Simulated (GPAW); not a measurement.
# A GW chain in GPAW: Cs2O (R-3m)

Wanted: ground state, empty states, screening and self-energy for Cs2O (R-3m).

Calculated with GPAW 26.7.0; LDA and many-body steps on it, plane waves.

**1. The structure**

Symmetry: R-3m, No. 166, trigonal system. Conventional cell: a = 4.256 Å, b = 4.256 Å, c = 18.990 Å, α = 90.00°, β = 90.00°, γ = 120.00°. Nearest to Cs lie 3 O at 2.86 Å. Nearest to O lie 6 Cs at 2.86 Å. Farther neighbours and most contacts between anions are not listed.

The cell and positions come from the Crystallography Open Database and are kept as given unless a step says otherwise. Spin-orbit coupling is left out unless a step names it.

**2. Ground state**

This step: GPAW 26.7.0; DFT, LDA, plane waves, PAW.

The ground-state density comes first.

run.py

```python
import json
import numpy as np
from gpaw.mpi import world
from ase import Atoms
from gpaw import GPAW, PW, FermiDirac

atoms = Atoms(['Cs', 'Cs', 'O'],
    cell=[[2.1280000000, 1.2286013728, 6.3300000000],
      [-2.1280000000, 1.2286013728, 6.3300000000],
      [0.0000000000, -2.4572027457, 6.3300000000]],
    scaled_positions=[[0.2560000000, 0.2560000000, 0.2560000000],
      [0.7440000000, 0.7440000000, 0.7440000000],
      [0.0000000000, 0.0000000000, 0.0000000000]],
    pbc=(True, True, True))
calc = GPAW(mode=PW(600),
    xc='LDA',
    kpts={'size': (6, 6, 6), 'gamma': True},
    occupations=FermiDirac(0.001),
    nbands=-7,
    convergence={'density': 1e-6, 'bands': -3},
    maxiter=100,
    txt='gs.txt')
atoms.calc = calc
res = {'energy': atoms.get_potential_energy()}
kpts = calc.get_ibz_k_points()
res['kpts'] = kpts
res['eigenvalues'] = [calc.get_eigenvalues(kpt=k) for k in range(len(kpts))]
res['n_electrons'] = calc.get_number_of_electrons()
calc.write('gs.gpw')

if world.rank == 0:
    with open('result.json', 'w') as f:
        json.dump(res, f, default=lambda x: x.tolist())
```

On the command line:

```sh
$ mpirun -n 4 gpaw python run.py
```

Numbers of over 12 decimals in the logs are rounded to 6 here.

The log of the run:

```text
__  _  _
 | _ |_)|_||  |
 |__||  | ||/\| - 26.7.0

Input parameters:
  mode=PW(ecut=600.0),
  convergence={'density': 1e-06, 'bands': -3},
  kpts=MonkhorstPack(size=(6, 6, 6), gamma=True),
  maxiter=100,
  nbands=-7,
  occupations=Occupations(name='fermi-dirac', width=0.001, fixmagmom=False),
  xc=XC(name='LDA')
  [... matrices ...]
Diagonalizing LCAO Hamiltonian
Converting LCAO to pw mode

       Cs

       Cs

       O

Atoms  # Å, Bohr magnetons
|   | symbol |         x |         y |         z |    initial magnetic moments |
| 0 |     Cs | -0.000000 | -0.000000 |  4.861440 | ( 0.0000,  0.0000,  0.0000) |
| 1 |     Cs | -0.000000 | -0.000000 | 14.128560 | ( 0.0000,  0.0000,  0.0000) |
| 2 |      O |  0.000000 |  0.000000 |  0.000000 | ( 0.0000,  0.0000,  0.0000) |

Unit cell  # Å
| periodic |         x |         y |        z |  lengths |    angles |
|      yes |  2.128000 |  1.228601 | 6.330000 | 6.790195 | 36.527664 |
|      yes | -2.128000 |  1.228601 | 6.330000 | 6.790195 | 36.527664 |
|      yes |  0.000000 | -2.457203 | 6.330000 | 6.790195 | 36.527664 |

Number of symmetries: 12
Symmetry operations  # r_c * U_cc + t_c -> r_c
|    | kind |            matrix            |
|  0 |  E   |  1, 0, 0,  0, 1, 0,  0, 0, 1 |
|  1 |  σ   |  1, 0, 0,  0, 0, 1,  0, 1, 0 |
|  2 |  σ   |  0, 1, 0,  1, 0, 0,  0, 0, 1 |
|  3 |  C3  |  0, 1, 0,  0, 0, 1,  1, 0, 0 |
|  4 |  C3  |  0, 0, 1,  1, 0, 0,  0, 1, 0 |
|  5 |  σ   |  0, 0, 1,  0, 1, 0,  1, 0, 0 |
|  6 |  C2  |  0, 0,-1,  0,-1, 0, -1, 0, 0 |
|  7 |  S6  |  0, 0,-1, -1, 0, 0,  0,-1, 0 |
|  8 |  S6  |  0,-1, 0,  0, 0,-1, -1, 0, 0 |
|  9 |  C2  |  0,-1, 0, -1, 0, 0,  0, 0,-1 |
| 10 |  C2  | -1, 0, 0,  0, 0,-1,  0,-1, 0 |
| 11 |  i   | -1, 0, 0,  0,-1, 0,  0, 0,-1 |

BZ-sampling:
  Number of BZ points: 216
  Number of IBZ points: 32

  Monkhorst-Pack size: [6, 6, 6]
  Monkhorst-Pack shift: [0.083333, 0.083333, 0.083333]

K-points  # in reciprocal-cell coordinates
|     |                                coordinates |     weight |
|   0 | (  0.00000000,   0.00000000,   0.00000000) | 0.00462963 |
|   1 | (  0.16666667,   0.00000000,  -0.16666667) | 0.02777778 |
|   2 | (  0.16666667,   0.00000000,   0.00000000) | 0.02777778 |
|   3 | (  0.16666667,   0.16666667,  -0.16666667) | 0.02777778 |
|   4 | (  0.16666667,   0.16666667,   0.00000000) | 0.02777778 |
|   5 | (  0.16666667,   0.16666667,   0.16666667) | 0.00925926 |
|   6 | (  0.33333333,  -0.16666667,  -0.16666667) | 0.02777778 |
|   7 | (  0.33333333,   0.00000000,  -0.33333333) | 0.02777778 |
|   8 | (  0.33333333,   0.00000000,  -0.16666667) | 0.05555556 |
|   9 | (  0.33333333,   0.00000000,   0.00000000) | 0.02777778 |
| ... |                                            |            |
|  31 | (  0.50000000,   0.50000000,   0.50000000) | 0.00462963 |

Plane wave coefficients: 3349
Cutoff: 600.0 eV

Spin-components: 1 (collinear spins)
Bands:           19
Projectors:      15
Spin-degeneracy: 2
Datatype:        complex128

  Storage: CPU
  Wave functions: 32_345_600 bytes (8_086_400 per core)
  Projectors: 37_452_800 bytes (9_363_200 per core)
  [... matrices ...]
Parallelization:
  kpt:    4
  domain: 1
  band:   1

Density:
  Valence electrons: 24.0
  Components: 1
  Grid points: [40 40 40]
  Charge: 0.0  # |e|

Potential:
  Grid points: [40 40 40]

species:
  Cs:
    name:    Caesium
    Z:       55.0
    valence: 9
    core:    46
    charge:  0.0  # [|e|]
    compensation charges:
      type: gauss
      rc: 0.33  # [Å]
      lmax: 2
    cutoffs:
      filter: 2.06  # [Å]
      core: 2.51  # [Å]
    projectors
    | kind |    occ | energy [eV] | rcut [Å] |
    |   5s |  2.000 |     -26.872 |    1.164 |
    |   6s |  1.000 |      -2.224 |    1.164 |
    |   5p |  6.000 |     -13.611 |    1.058 |
    |    p |        |      13.601 |    1.058 |
    |    d |        |       0.000 |    1.058 |

    Using partial waves for Cs as LCAO basis

  O:
    name:    Oxygen
    Z:       8.0
    valence: 6
    core:    2
    charge:  0.0  # [|e|]
    compensation charges:
      type: gauss
      rc: 0.21  # [Å]
      lmax: 2
    cutoffs:
      filter: 1.17  # [Å]
      core: 0.83  # [Å]
    projectors
    | kind |    occ | energy [eV] | rcut [Å] |
    |   2s |  2.000 |     -23.752 |    0.688 |
    |   2p |  4.000 |      -9.195 |    0.598 |
    |    s |        |       3.459 |    0.688 |
    |    p |        |      18.016 |    0.598 |
    |    d |        |       0.000 |    0.619 |

    Using partial waves for O as LCAO basis

Reference energy: -425296.438600  # eV

eigensolver:
  PPCG
  Converge bands: -3
  niter=2

density mixing:
  MSR1-Mixer
  Pratt-step length: 0.05
  Maximum mixing coefficient: 0.75
  Old densities: 10
  SVD Regularization: 0.005
  Good broyden scale: 1.0
  Trust region scale: 1.0
  Backstep threshold: 4.0
  History deletion threshold: 6.0
  Fourier metric: weight=20.0, sigma=0.015

occupation numbers:
  Fermi-Dirac:
    width: 0.0010  # eV

poisson solver:
  ecut: 4800.0  # eV

xc functional:
  name: None

Initialization done in: 1.368 s

convergence criteria:
- Maximum integral of absolute [dens]ity change: 1e-06 electrons / valence electron
- Maximum [total energy] change in last 3 cyles: 0.0005 eV / valence electron
- Maximum integral of absolute [eigenst]ate change: 4e-08 eV^2 / valence electron
maximum number of iterations: 100

SCF iterations
|iter     |     time |      energy | eigst |  dens |
|iter:   1|  |  -15.202180 | +1.30 |       |
|iter:   2|  |  -14.007357 | +0.27 | -0.93 |
|iter:   3|  |  -11.491821 | -0.54 | -0.98 |
|iter:   4|  |  -11.267576 | -1.34 | -1.26 |
|iter:   5|  |  -11.223038 | -1.59 | -1.53 |
|iter:   6|  |  -11.187887 | -2.14 | -1.81 |
|iter:   7|  |  -11.183424 | -2.71 | -2.21 |
|iter:   8|  |  -11.183304c| -3.27 | -2.84 |
|iter:   9|  |  -11.183284c| -4.15 | -3.47 |
|iter:  10|  |  -11.183284c| -5.27 | -4.17 |
|iter:  11|  |  -11.183284c| -6.00 | -4.86 |
|iter:  12|  |  -11.183284c| -7.19 | -5.20 |
|iter:  13|  |  -11.183284c| -8.38c| -5.92 |
|iter:  14|  |  -11.183284c| -8.81c| -6.66c|

Converged in 14 steps
SCF loop duration: 21.088 s (1.506 s/step)
Energy contributions relative to reference atoms: (reference = -425296.438600)
  [... matrices ...]
Energy contributions:
  Kinetic:           4.945961
  Coulomb:          -1.084693
  Zero:              0.097361
  External:          0.000000
  Xc:              -15.141913
  Entropy:          -0.000000
  Spinorbit:         0.000000
  ----------------------------
  Free energy:     -11.183284
  Extrapolated:    -11.183284

dipole moment: (0.000000, 0.000000, -53.346775)  # |e|*Ang

Fermi level: 5.719
Eigenvalues  # (at kpt = [0.000, 0.000, 0.000])
| band index |      eig [eV] | occ [0-2] |
|          0 |       -16.442 |     2.000 |
|        ... |               |           |
|          4 |        -2.716 |     2.000 |
|          5 |        -2.716 |     2.000 |
|          6 |        -2.458 |     2.000 |
|          7 |        -2.458 |     2.000 |
|          8 |        -2.301 |     2.000 |
|          9 |         4.155 |     2.000 |
|         10 |         4.502 |     2.000 |
|         11 |         4.502 |     2.000 |
|         12 |         6.078 |     0.000 |
|         13 |         8.677 |     0.000 |
|         14 |         9.836 |     0.000 |
|         15 |         9.836 |     0.000 |
|         16 |        11.026 |     0.000 |
|         17 |        11.135 |     0.000 |
|         18 |        11.135 |     0.000 |

Gap: 0.945 eV
Transition (v -> c):
  (s=0, k=19, n=11, [0.50, 0.00, 0.00]) -> (s=0, k=0, n=12, [0.00, 0.00, 0.00])
Direct/indirect transitions are different
Direct gap: 1.576 eV
Transition at: (s=0, k=0, n=11, [0.00, 0.00, 0.00])
# Writing to gs.gpw (mode='')
  [... matrices ...]
```

Wall time 24 s (4 MPI ranks of Arm Neoverse V1, shared host); peak memory 0.9 GiB; 97 s of CPU time.

Numbers from this step:

```
total energy               : -11.18 eV
gap                        : 0.9453 eV
k of the valence top       : 0.5, 0, 0
k of the conduction bottom : 0, 0, 0
least direct gap           : 1.576 eV
```

The gap is indirect, with the least direct gap 0.63 eV higher.

**3. Empty states on the mesh, 4×4×4 mesh, 89 bands**

The sums over transitions need many empty states on a uniform mesh; this step solves for them.

run.py

```python
import json
import numpy as np
from gpaw.mpi import world
from gpaw import GPAW

calc = GPAW('gs.gpw').fixed_density(kpts={'size': (4, 4, 4), 'gamma': True},
    nbands=103,
    convergence={'bands': 89},
    txt='nscf.txt')
calc.write('full.gpw', mode='all')
res = {}
kpts = calc.get_ibz_k_points()
res['kpts'] = kpts
res['eigenvalues'] = [calc.get_eigenvalues(kpt=k) for k in range(len(kpts))]
res['n_electrons'] = calc.get_number_of_electrons()

if world.rank == 0:
    with open('result.json', 'w') as f:
        json.dump(res, f, default=lambda x: x.tolist())
```

On the command line:

```sh
$ mpirun -n 4 gpaw python run.py
```

The log of the run:

```text
Diagonalizing LCAO Hamiltonian
Converting LCAO to pw mode
convergence criteria:
- Maximum integral of absolute [eigenst]ate change: 4e-08 eV^2 / valence electron
maximum number of iterations: 100

SCF iterations
|iter     |     time |      energy | eigst |  dens |
|iter:   1|  |             | +4.11 |       |
|iter:   2|  |             | +2.86 |       |
|iter:   3|  |             | +1.74 |       |
[...]
|iter:  12|  |             | -6.77 |       |
|iter:  13|  |             | -7.34 |       |
|iter:  14|  |             | -7.77c|       |
SCF steps: 14
  __  _  _
 | _ |_)|_||  |
 |__||  | ||/\| - 26.7.0

Input parameters:
  mode=PW(ecut=600.0),
  convergence={'bands': 89},
  gpts=array([40, 40, 40]),
  kpts=MonkhorstPack(size=(4, 4, 4), gamma=True),
  maxiter=100,
  nbands=103,
  occupations=Occupations(name='fermi-dirac', width=0.001, fixmagmom=False),
  parallel={},
  xc=XC(name='LDA')
# Writing to full.gpw (mode='all')
  [... matrices ...]

timing:  # [seconds]
  Total: 0.046  # ━━━━━━━━━━━━━━━━━━━━━━━━━━━━━━━━━━━━━━━━━━━━━━━━━━━━━━━━━━━
```

The job ended after 60 s (4 MPI ranks; peak memory 1.1 GiB; 4 min of CPU time).

This step gave:

- gap: 0.9453 eV
- k of the valence top: 0.5, 0, 0
- k of the conduction bottom: 0, 0, 0
- least direct gap: 1.576 eV
- k points computed: 13
- lowest point of the top converged band, above the valence top: 39.95 eV

On this mesh the gap is 0.945 eV.

**4. Screening and self-energy, 4×4×4 mesh, 79 bands, screening to 50 eV**

G0W0 replaces the xc potential by the self-energy, built once from these orbitals. Only a window of levels is corrected, while the sums run over the empty bands that the input names.

This step: G0W0 on LDA, plane waves, PAW.

run.py

```python
import json
import numpy as np
from gpaw.mpi import world
from gpaw.response.g0w0 import G0W0

gw = G0W0('full.gpw',
    filename='gw',
    kpts=[0, 6],
    bands=(10, 14),
    ecut=50,
    nbands=79,
    integrate_gamma='WS',
    ppa=True)
gw.calculate()
res = {mode: {k: v for k, v in r.items() if k != 'sigma_eskwn'}
       for mode, r in gw.all_results.items()}

if world.rank == 0:
    with open('result.json', 'w') as f:
        json.dump(res, f, default=lambda x: x.tolist())
```

On the command line:

```sh
$ mpirun -n 4 gpaw python run.py
```

The log of the run:

```text
Using integrator: PointIntegrator
FrequencyGridDescriptor(from 0.000+0.000j to 0.000+27.211j eV, 2 points)
Nonperiodic BCs:  [False False False]
Using integrator: PointIntegrator
FrequencyGridDescriptor(from 0.000+0.000j to 0.000+27.211j eV, 2 points)
Nonperiodic BCs:  [False False False]
  ___  _ _ _
 |   || | | |
 | | || | | |
 |__ ||_____|
 |___|

BZ k-points: Symmetries present (total): 12

  [... matrices ...]
64 k-points: 4 x 4 x 4 Monkhorst-Pack grid + [1/8,1/8,1/8]
13 k-points in the irreducible part of the Brillouin zone
       k-points in crystal coordinates                weights
   0:     0.00000000    0.00000000    0.00000000          1/64
   1:     0.25000000    0.00000000   -0.25000000          6/64
   2:     0.25000000    0.00000000    0.00000000          6/64
   3:     0.25000000    0.25000000   -0.25000000          6/64
   4:     0.25000000    0.25000000    0.00000000          6/64
   5:     0.25000000    0.25000000    0.25000000          2/64
   6:     0.50000000    0.00000000    0.00000000          3/64
   7:     0.50000000    0.25000000   -0.25000000          6/64
   8:     0.50000000    0.25000000    0.00000000         12/64
   9:     0.50000000    0.25000000    0.25000000          6/64
          ...
  12:     0.50000000    0.50000000    0.50000000          1/64

Distributing spins, k-points and bands (1 x 2 x 4) over 4 processes
Number of blocks: 1

Quasi particle states:
k-points (IBZ indices): [0, 6]
Band range: (10, 14)
  [... matrices ...]
Computational parameters:
Plane wave cut-off: 50 eV
Number of bands: 79
Coulomb cutoff: None
Broadening: 0.1 eV

fxc modes: GW
Kernel: RPA
Using Godby-Needs plasmon-pole approximation:
  Fitting energy: i*E0, E0 = 1.000 Hartree
Summing all q:

Calculating screened Coulomb potential
No Coulomb truncation
FrequencyGridDescriptor(from 0.000+0.000j to 0.000+27.211j eV, 2 points)
Removing empty qpoint cache files...

Calculating chi0 body with:
    Ground state adapter containing:
    Number of spins: 1
    Number of kpoints: 64
    Number of irreducible kpoints: 13
    Number of completely occupied states: 12
    Number of partially occupied states: 12
    Occupied states memory: 11.71875 M / cpu

    Linear response parametrization:
    q_c: [0.0, 0.0, 0.0]
    Number of frequency points: 2
    Planewave cutoff: 50.0
    Number of bands: 79
    Number of planewaves: 85
    Broadening (eta): 1e-06
    comm.size: 4
    kncomm.size: 4
    blockcomm.size: 1

    Memory estimate of potentially large arrays:
        chi0_wGG: 0.220490 M / cpu
Integrating chi0 body.

Symmetries of q_c:
    Direct symmetries (Uq -> q): 12
    Indirect symmetries (TUq -> q): 0
In total 12 allowed symmetries.

  [... matrices ...]
13 groups of equivalent kpoints. 79.6875% reduction.

Integral kind: response function
Integrating chi0 head and wings.

Symmetries of q_c:
    Direct symmetries (Uq -> q): 12
    Indirect symmetries (TUq -> q): 0
In total 12 allowed symmetries.

  [... matrices ...]
13 groups of equivalent kpoints. 79.6875% reduction.

Integral kind: response function wings

Calculating chi0 body with:
    Ground state adapter containing:
    Number of spins: 1
    Number of kpoints: 64
    Number of irreducible kpoints: 13
    Number of completely occupied states: 12
    Number of partially occupied states: 12
    Occupied states memory: 11.71875 M / cpu

    Linear response parametrization:
[... the further q-points ...]

Results:
f:      Occupation numbers
eps:     KS-eigenvalues [eV]
vxc:     KS vxc [eV]
exx:     Exact exchange [eV]
sigma:   Self-energies [eV]
dsigma:  Self-energy derivatives
Z:       Renormalization factors
qp:      QP-energies [eV]

k-point 0 (0): (0.000, 0.000, 0.000)                GW
band       f     eps     vxc     exx   sigma  dsigma       Z      qp
                                                                   GW
  10   1.000   4.502 -17.801 -22.489   4.614  -0.359   0.736   4.448
  11   1.000   4.502 -17.801 -22.489   4.614  -0.359   0.736   4.448
  12   0.000   6.078  -8.881  -4.831  -3.189  -0.188   0.842   6.803
  13   0.000   8.677 -12.075  -8.025  -2.680  -0.235   0.810   9.786

k-point 1 (6): (0.500, 0.000, 0.000)                GW
band       f     eps     vxc     exx   sigma  dsigma       Z      qp
                                                                   GW
  10   1.000   4.884 -18.752 -23.384   4.646  -0.352   0.740   4.894
  11   1.000   5.133 -19.029 -23.433   4.472  -0.342   0.745   5.183
  12   0.000   8.026  -9.709  -5.662  -3.055  -0.202   0.832   8.852
  13   0.000   8.347  -9.430  -4.841  -3.415  -0.196   0.836   9.329
```

Wall time 2.3 min (4 MPI ranks); peak memory 2 GiB; 9.2 min of CPU time.

This step gave:

- G0W0 gap on the points computed: 1.620 eV
- least direct G0W0 gap on the computed points: 2.355 eV
- Z at the valence top: 0.7449
- Z at the conduction bottom: 0.8417
- starting gap on the mesh: 0.9453 eV
- k of the valence top: 0.5, 0, 0
- k of the conduction bottom: 0, 0, 0

The gap on the mesh goes from 0.95 eV to 1.62 eV, a correction of +0.67 eV.

Limits: finite bands, cutoff and mesh; no spin-orbit coupling. v1 is the top filled band, c1 the lowest empty one. Levels before and after the correction, in eV, zero at the valence-band top of each column:

```
           conduction bottom  valence top
Kohn-Sham               0.95         0.00
     G0W0               1.62         0.00
```

```
                  level  energy (eV)
Kohn-Sham       Γ v2-v1       -0.631
Kohn-Sham          Γ c1        0.945
Kohn-Sham          Γ c2        3.544
Kohn-Sham  (0.5 0 0) v2       -0.249
Kohn-Sham  (0.5 0 0) v1        0.000
Kohn-Sham  (0.5 0 0) c1        2.893
Kohn-Sham  (0.5 0 0) c2        3.214
     G0W0       Γ v2-v1       -0.736
     G0W0          Γ c1        1.620
     G0W0          Γ c2        4.602
     G0W0  (0.5 0 0) v2       -0.290
     G0W0  (0.5 0 0) v1        0.000
     G0W0  (0.5 0 0) c1        3.668
     G0W0  (0.5 0 0) c2        4.146
```

**5. Where the time went**

Times are wall times on 4 MPI ranks of Arm Neoverse V1, shared host, good to a factor of about two.

```
                     step     time  share  memory (GiB)
             ground state     24 s   11 %           0.9
 empty states on the mesh     60 s   27 %           1.1
screening and self-energy  2.3 min   62 %           2.0
```

**6. Outcome**

```json
{
 "LDA gap": "0.95 eV, indirect",
 "G0W0 gap on the mesh": "1.62 eV",
 "GW settings": "4×4×4 mesh, 79 bands, screening to 50 eV, Godby-Needs plasmon pole",
 "known limits": "not at the basis limit; no spin-orbit coupling"
}
```

G0W0 moves the gap on the mesh from 0.95 eV to 1.62 eV (+0.67 eV), with Z of 0.74 and 0.84 at the edges. Only 2 of the mesh's irreducible points were corrected, so a valley elsewhere could overtake. The dearest step here is «screening and self-energy». Bands and cutoff are finite, so the gap is not at the basis limit. The miss can reach some tenths of an eV and take either sign; the mesh is an error of its own. These stock PAW sets were not made for GW. In the G0W0 run levels were corrected at 2 k points alone, so a gap called «on the mesh» is the least over those, and an edge elsewhere would be missed. The many-body steps are scalar-relativistic: spin-orbit coupling is not in them.

[Paths, hosts, dates, memory and timing lines, banners, echoed tables and standing remarks are left out of the program output.]

[Logs are printed without paths, hosts, clocks, repeated set-up lines and the standing remarks that a program may print on its own settings, such as how far it seeks lower states.]

[Runs of the session that timed out or met a known fault of the program may be left out.]

[Hosts, paths, dates, database ids (printed as entryN), source tags and the programs' standing remarks are cut or masked in the printed files.]
